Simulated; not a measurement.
## Magnetic state of hypothetical V3CdB from several starts: cost of one run

PBE; plane-wave spin-polarised DFT, collinear, default PAW files, relaxation of atoms and cell. The cell holds 5 atoms.

File input.yaml:

```yaml
crystal:
  lattice:
    - [4.184394, 0.0, 0.0]
    - [0.0, 4.184394, 0.0]
    - [0.0, 0.0, 4.184394]
  atoms:
    - { symbol: V, position: [0.0, 0.5, 0.5], spin: 1.5 }
    - { symbol: V, position: [0.5, 0.5, 0.0], spin: 1.5 }
    - { symbol: V, position: [0.5, 0.0, 0.5], spin: 1.5 }
    - { symbol: Cd, position: [0.0, 0.0, 0.0] }
    - { symbol: B, position: [0.5, 0.5, 0.5] }
magnetization:
  spin_polarized: true
kpoints:
  mp_grid: { grid: [8, 8, 8] }
hamiltonian:
  xc: pbe
scf:
  occupations: { method: fermi_dirac, width: 0.15 }
  lower_state_search: "off"
relax:
  adjacent_minimum: "off"
  f_tol: 0.05
  max_steps: 40
  cell: { stress_tol: 0.5 }
```

On the command line:

```bash
dft run input.yaml --threads 2 --pin off --max-ram 5120MiB --backend cpu --events-out ev --progress --plain --runs-dir out
```

The cutoff in use is 420 eV. For reference, a run of the same kind (5 atoms, 84 k-points, 41 bands, 1,357 plane waves and two spins; 23 SCF cycles) took 42 s and 0.6 GiB on the same hardware.

Q: Estimate wall time and peak memory on 2 threads of Arm Neoverse V1, shared host.

A cutoff of 420 eV is a sphere of radius 10.5 Å⁻¹, so a cell of 73 Å³ holds about V·G³/6π² = 1,432 plane waves. Symmetry cuts the 8×8×8 mesh from 512 to 35 points. The run has 35 k-points, 41 bands, 1,357 plane waves and two spins. Taking the work of a cycle as k-points × spins × bands × plane waves, that is 0.42 times the reference, or 18 s at the reference's 23 cycles. The run needed 42 SCF cycles over 4 ionic steps, which makes it about 32 s. One copy of the wavefunctions takes 0.058 GiB at 16 bytes a coefficient, against 0.14 GiB in the reference; grids, projectors and work arrays come on top. Measured: about 34 s, with a peak of 0.47 GiB. The estimate holds within 25 %.

[Logs and program files are shortened in this print: banners, set-up blocks, solver, clock and traceback lines can be left out without a mark of their own.]

[Logs are printed without paths, hosts, clocks, repeated set-up lines and the standing remarks that a program may print on its own settings, such as how far it seeks lower states.]

[Hosts, paths, dates, database ids (printed as entryN), source tags and the programs' standing remarks are cut or masked in the printed files.]

[Where a cell is said to come from a database of computed structures, the database is the Materials Project.]
